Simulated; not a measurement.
# V_Na (−1) in a 40-atom cell of NaGaSi2O6 (C2/c), part 2 of 2

Aim: the structure, spin and electronic states of V_Na in NaGaSi2O6 (C2/c) with charge −1. The model is a cell of 40 host atoms with 1 Na taken out.

Plane-wave PAW DFT, PBEsol; relaxation and single points of a defect supercell at fixed charge in a uniform background.

So far: Starting point; Relaxation, PBEsol.

## Step 3: Levels and charges at this geometry

Level of this step: plane-wave PAW DFT, PBEsol; single point of a charged defect supercell on the structure relaxed with PBEsol; PAW set soft_1.

This run also reports how far each state near the gap is spread.

qm1.point/input.yaml reads:

```yaml
crystal:
  checkpoint: "../qm1.relax.run"
  host: checkpoint
total_charge: -1
basis:
  ecutwfc: 420
  xc_grid: 2
hamiltonian:
  xc: pbesol
  pseudopotentials: { kind: paw, paw: { folder: soft_1 }, xc_functional: pbe }
kpoints:
  mp_grid: { grid: [1, 1, 1] }
scf:
  occupations: { method: fermi_dirac, width: 0.01 }
  max_iter: 60
output:
  forces: true
  eigenvalues: true
  charged_corrections:
    epsilon: [3.09, 3.09, 3.12]
    static_epsilon: [[8.29, 0.0, -0.27], [0.0, 7.97, 0.0], [-0.27, 0.0, 8.09]]
    defect_position: [0.300183, 0.699817, 0.625]
  eigenstates: { localisation: true }
  populations: true
  band_densities: [{ bands: [v1, v1] }, { bands: [c1, c1] }]
  write_density: true
  write_potential: true
  volumetric_format: npy
  elf: true
checkpoint:
  read: "../qm1.relax.run"
  write: "../qm1.point.run"
  compress: false
  write_wavefunctions: false
  write_every: 100000
```

Started as:

```console
$ dft run input.yaml --threads 4 --pin off --max-ram 15073MiB --backend cpu --events-out ev --progress --plain --runs-dir out
```

Numbers of over 12 decimals in the logs are rounded to 6 here.

Output:

```text
[...]
crystal.checkpoint: the structure is that of <dir>, a `relax` run, at its step 6: its result, under pbesol at a charge of -1 e; 39 atoms read, 0 with a starting moment; crystal.structure_sha256 for this input is
[...]
Crystal: 39 atoms, lattice volume = 421.622 Å³
Basis set: ecut = 420 eV, 8229 PW (Γ), exchange–correlation on 90×90×144 points (8 copies of the dense FFT grid, shifted against one another)
Bands: 167, of which v1, the nominal top of the filled ones, is band 128 counted from 1 (127 counted from 0)
Symmetry: 1 space group operations
[...]
k-points: 1
[...]
Stability of the state it starts from, as read at its close in the unpolarized treatment: not read negative (Ritz values of 1 − χ₀K, real part plus size of imaginary part, from 1.1 to 1.3, by its mixing steps under no symmetry)
[...]
iter 1 solved again at ethr=3.14e-11 eV; its pass at ethr=3.10e-3 eV (dr2=8.04e-8 eV) is discarded
[...]
SCF iter   3: F=-37861.695827 eV  HF=-37861.695827 eV  |F-HF|=4.73e-9  |Δ(HF+E_count)|=   6.01e-9  Δρ=1.05e-6  dr2=6.74e-9  ethr=6.29e-12  ⟨swp⟩=5.0  Hψ=936  notcnv=0
SCF 1 converged in 3 iterations: F = -37861.695827 eV  dr2 = 6.74e-9
[...]
SCF converged after 3 iterations
Free energy (F): -37861.695827 eV
[...]
Internal energy: -37861.695827 eV  (E = F + TS)
E sigma→0 (E₀):  -37861.695827 eV
Fermi energy:    7.491039 eV
[...]
--- Forces (eV/Å), atoms counted from 1 ---
  atom   1  Na    -0.00003458     0.00207250    -0.00079422
  atom   2  Na    -0.00152121    -0.00109127    -0.00090752
  [... 2 atoms left out ...]
  atom   5  Si     0.00501854    -0.00494003     0.00385880
  [... 3 atoms left out ...]
  atom   9  O     -0.00053988    -0.00098871     0.00010257
  [... 4 atoms left out ...]
  atom  14  O     -0.00154084     0.00053857    -0.00396072
  [... 11 atoms left out ...]
  atom  26  Si    -0.00143060    -0.00478162    -0.00415174
  [... 2 atoms left out ...]
  atom  29  O      0.00036101    -0.00215602    -0.00030723
  atom  30  O     -0.00091553     0.00182039    -0.00006797
  atom  31  O      0.00017095     0.00287305     0.00089689
  atom  32  O      0.00213040     0.00216861     0.00322872
  [... 3 atoms left out ...]
  atom  36  O     -0.00421284    -0.00140172    -0.00249005
  atom  37  O      0.00618512    -0.00169940     0.00130852
  [... 2 atoms left out ...]
  max |Σ_I F_I| component: 7.23e-5 eV/Å
--- Charged-cell corrections in eV (Makov–Payne, q = -1.000 e, ε = [3.090, 3.090, 3.120] of the electrons, [[8.290, 0.000, -0.270], [0.000, 7.970, 0.000], [-0.270, 0.000, 8.090]] with the ions) ---
[...]
F Makov-Payne    = n/a  (the rows are of the electrons' constant alone; dft place-levels tells what screens the charge)
[...]
--- Band table (eV) ---
[...]
--- Löwdin populations: 39 sites ---
  site symbol       q [e]
     0     Na      8.2194
     1     Na      8.2197
  [... 2 atoms left out ...]
     4     Si      2.3895
  [... 3 atoms left out ...]
     8      O      6.7588
  [... 4 atoms left out ...]
    13      O      6.7605
  [... 11 atoms left out ...]
    25     Si      2.3895
  [... 2 atoms left out ...]
    28      O      6.7588
    29      O      6.7491
    30      O      6.7491
    31      O      6.7605
  [... 3 atoms left out ...]
    35      O      6.7012
    36      O      6.7012
  [... 2 atoms left out ...]
  spilling = 0.008311 (of n_electrons = 256.000000)
--- Band densities, each state counted as filled ---
  window                                       electrons  max residual (eV)  cut levels
  bands: [v1, v1]                               2.000000             1.9e-9           0
  bands: [c1, c1]                               2.000000             9.8e-6           0
```

Run time: 2.6 s. Hardware: 4 threads of Arm Neoverse V1, shared host; peak memory 0.55 GiB.

From eigenstates.tsv, first k-point; energies on the run's zero. The participation number counts the atoms that a state is spread over, of 39; bands count from 0.

```
spin  band  energy (eV)  occupation  participation  largest share on  share
both   122        4.900        2.00           11.5               O14   0.14
both   123        4.935        2.00           15.5               O32   0.12
both   124        5.072        2.00           14.2               O32   0.13
both   125        5.094        2.00           14.5               O35   0.12
both   126        5.195        2.00           14.0               O14   0.15
both   127        5.276        2.00            9.1               O34   0.17
both   128        9.706        0.00           33.0               Ga3   0.06
both   129       11.378        0.00           12.6               Ga4   0.17
both   130       11.418        0.00           13.0               Ga3   0.17
both   131       12.208        0.00           17.0              Ga22   0.11
both   132       12.886        0.00           33.5               O11   0.05
```

Under PBEsol at the zone centre alone, the highest filled state is spread over 9 of 39 atoms, and the lowest empty one, 4.43 eV above it, is spread over 33 of 39 atoms.

Valence electrons by atom (Löwdin), nearest atoms first, with the excess over far atoms of the same element, which can also hold differences between inequivalent host sites (the log counts sites from 0):

```
atom  distance from the centre (Å)  electrons  excess
 O36                          2.43      6.701  -0.054
 O37                          2.44      6.701  -0.054
 O30                          2.48      6.749  -0.006
 O31                          2.48      6.749  -0.006
 O32                          2.51      6.761   0.005
 O14                          2.51      6.761   0.005
 O29                          2.81      6.759   0.003
  O9                          2.83      6.759   0.003
```

Smooth density of the highest filled band in the ab plane at fractional z = 0.625, through the centre, with atoms of Ga and Si and O within 0.45 Å of it.

Values in Å⁻³, 10 rows by 16 columns, each cell a mean:
```
0.00 0.00 0.00 0.00 0.01 0.00 0.00 0.00 0.01 0.02 0.01 0.00 0.00 0.00 0.00 0.00
0.01 0.00 0.00 0.00 0.00 0.00 0.00 0.00 0.00 0.00 0.00 0.00 0.00 0.00 0.00 0.00
0.01 0.00 0.00 0.00 0.00 0.00 0.00 0.00 0.00 0.00 0.00 0.00 0.00 0.00 0.00 0.01
0.00 0.00 0.00 0.00 0.00 0.00 0.00 0.00 0.00 0.00 0.00 0.00 0.00 0.00 0.00 0.00
0.01 0.00 0.00 0.00 0.00 0.00 0.00 0.00 0.00 0.00 0.00 0.00 0.01 0.01 0.00 0.01
0.04 0.01 0.00 0.00 0.00 0.00 0.00 0.00 0.00 0.00 0.00 0.01 0.04 0.16 0.16 0.08
0.02 0.01 0.00 0.00 0.00 0.00 0.00 0.00 0.00 0.00 0.00 0.00 0.03 0.17 0.26 0.03
0.00 0.00 0.00 0.00 0.00 0.00 0.00 0.01 0.02 0.06 0.05 0.02 0.00 0.01 0.01 0.00
0.00 0.00 0.00 0.00 0.00 0.00 0.00 0.00 0.02 0.22 0.35 0.08 0.01 0.00 0.01 0.00
0.00 0.00 0.00 0.01 0.01 0.00 0.00 0.01 0.03 0.09 0.07 0.01 0.00 0.00 0.01 0.00
```
Columns run along a (6.5 Å), rows up along b (6.5 Å). Atoms in or near the plane, at fractional coordinates: Ga at (0.90, 0.10), Si at (0.80, 0.62), Si at (0.38, 0.20), O at (0.62, 0.10), O at (0.90, 0.38).

Smooth density of the lowest empty band in the ab plane at fractional z = 0.625, through the centre, with atoms of Ga and Si and O within 0.45 Å of it.

Ten even steps from '0' (-8.08 × 1e-2 Å⁻³) to '9' (6.32 × 1e-2 Å⁻³), each cell a mean:
```
665555555555556666
555555555555555555
555555555555555555
555555555555555555
555555555555555555
555555555555555666
655555555555555666
655555555555555666
555555555555555555
555555555555555665
555555555555555797
555555555555555798
555555555555555555
655555555555556666
665555665566556667
765555666579756504
765555666579756504
765555666556656777
```
Columns run along a (6.5 Å), rows up along b (6.5 Å). Atoms in or near the plane, at fractional coordinates: Ga at (0.90, 0.10), Si at (0.80, 0.62), Si at (0.38, 0.20), O at (0.62, 0.10), O at (0.90, 0.38).

ELF in the ab plane at fractional z = 0.625, through the centre, with atoms of Ga and Si and O within 0.45 Å of it. It is the smooth field of the valence electrons, not physical close to the nuclei.

Values, 10 rows by 16 columns, each cell a mean:
```
0.23 0.11 0.32 0.58 0.59 0.36 0.08 0.08 0.30 0.47 0.46 0.26 0.10 0.20 0.32 0.34
0.73 0.37 0.06 0.05 0.09 0.05 0.01 0.01 0.01 0.03 0.05 0.06 0.16 0.50 0.73 0.79
0.76 0.55 0.16 0.01 0.00 0.00 0.00 0.01 0.03 0.06 0.15 0.20 0.20 0.48 0.75 0.78
0.29 0.16 0.04 0.00 0.00 0.00 0.00 0.02 0.06 0.12 0.18 0.16 0.18 0.21 0.32 0.40
0.30 0.09 0.01 0.01 0.01 0.02 0.03 0.02 0.04 0.10 0.15 0.16 0.30 0.52 0.62 0.53
0.75 0.36 0.03 0.03 0.06 0.08 0.11 0.09 0.04 0.02 0.05 0.22 0.63 0.80 0.68 0.76
0.74 0.29 0.04 0.09 0.19 0.19 0.17 0.16 0.12 0.09 0.05 0.10 0.44 0.74 0.72 0.78
0.23 0.09 0.14 0.23 0.24 0.17 0.20 0.23 0.55 0.63 0.55 0.30 0.15 0.25 0.32 0.34
0.15 0.30 0.62 0.67 0.66 0.43 0.20 0.51 0.80 0.70 0.70 0.72 0.27 0.09 0.03 0.05
0.15 0.34 0.75 0.81 0.78 0.59 0.23 0.39 0.73 0.77 0.77 0.74 0.29 0.12 0.05 0.06
```
Columns run along a (6.5 Å), rows up along b (6.5 Å). Atoms in or near the plane, at fractional coordinates: Ga at (0.90, 0.10), Si at (0.80, 0.62), Si at (0.38, 0.20), O at (0.62, 0.10), O at (0.90, 0.38).

## Step 4: A series in cutoff

qm1.s0/input.yaml reads:

```yaml
crystal:
  checkpoint: "../qm1.relax.run"
  host: checkpoint
total_charge: -1
basis:
  ecutwfc: 250
  xc_grid: 2
hamiltonian:
  xc: pbesol
  pseudopotentials: { kind: paw, paw: { folder: soft_1 }, xc_functional: pbe }
kpoints:
  mp_grid: { grid: [1, 1, 1] }
scf:
  occupations: { method: fermi_dirac, width: 0.01 }
  max_iter: 60
output:
  forces: true
  eigenvalues: true
  charged_corrections:
    epsilon: [3.09, 3.09, 3.12]
    static_epsilon: [[8.29, 0.0, -0.27], [0.0, 7.97, 0.0], [-0.27, 0.0, 8.09]]
    defect_position: [0.300183, 0.699817, 0.625]
checkpoint:
  write: "../qm1.s0.run"
  compress: false
  write_wavefunctions: false
  write_every: 100000
```

Single points on the same structure, on Arm Neoverse V1, shared host:

```
setting  threads  energy less the last (eV)  largest force (eV/Å)  SCF cycles   time  peak memory (GiB)
    250        4                    38.3004                 0.283          12  2.2 s               0.41
    300        4                     8.6820                 0.057          12  2.5 s               0.45
    350        4                     1.6689                 0.015          12    3 s               0.49
    600        4                     0.0128                 0.010          12  4.9 s               0.76
    700        4                     0.0063                 0.010          12  5.8 s               0.88
    800        4                     0.0000                 0.010          12  6.7 s               0.97
```

From the caveats of place-levels on the PBEsol run of this state at the zone centre alone, each cut to its opening words:

- charge −1: it parts from the run at its places by a charge that spreads by about 2.6 Å along one vector (1.1 Å or more is wide), by its potential at epsilon [3.09, 3.09, [...]
- charge −1: its only k-point is the zone centre, where a defect's energies can be off by tenths of an eV or more
- charge −1: its alignment with the host at atomic sites is doubtful: the mean over the far sites moves by -0.0918 eV from their farther parts to their nearer, more than [...]
- charge −1: the far atoms show a dipole or second moment of the defect's charge, for which the correction takes or leaves out 0.072 eV: further moments aren't read, and [...]
- charge −1: its displacements don't fall off away from the defect: farther atoms stand 0.019 Å off the host's places

## Step 5: Summary of results

- charge: −1
- total moment: none, the run has no spin polarisation
- energy gained in the first finished relaxation of this state as set up: 2.84 eV, from the randomly displaced start
- largest displacement from the ideal sites: 0.11 Å
- atoms nearest to the centre: O 2.43, O 2.44, O 2.48, O 2.48, O 2.51, O 2.51 Å
- highest filled state at the first k-point: spread over 9 of 39 atoms
- lowest empty state at the first k-point: 4.43 eV above it, spread over 33 of 39 atoms

At charge −1 the cell relaxes by 2.84 eV from its start (a figure that depends in part on that start) in its first finished relaxation; after the last one (PBEsol) atoms stand up to 0.11 Å from the ideal sites; at the first k-point the highest filled state is spread over 9 of 39 atoms and the lowest empty one lies 4.43 eV above it. place-levels (PBEsol) holds charge −1 at 0 μB, and puts (0/−1) at 0.32 eV above the valence top, with a gap of 4.43 eV. The energy fell by 2.838 eV from the randomly displaced start; against the sites as typed, O14 ends farthest off, by 0.11 Å, once the mean shift is taken out. Against a neutral run at the same places, place-levels reads the difference in charge as wide (2.56 Å where it is widest against the cell, wide from 1.09 Å); the carrier so read can be that of either run. What this leaves open: sampling at the zone centre alone can move energies of charged and open-shell states by tenths of an eV or more in cells of this size; the images are only 6.5 Å apart; PBEsol makes the gap too small and tends to spread out bound carriers.

[Logs are printed without paths, hosts, clocks, repeated set-up lines and the standing remarks that a program may print on its own settings, such as how far it seeks lower states.]

[Hosts, paths, dates, database ids (printed as entryN), source tags and the programs' standing remarks are cut or masked in the printed files.]

[A defect's name tells the site on which it was built; relaxed atoms can leave that site.]

[For some hosts the program warned that the k-mesh of the response run may be too coarse for force constants and the static dielectric constant; such warnings are not shown here.]
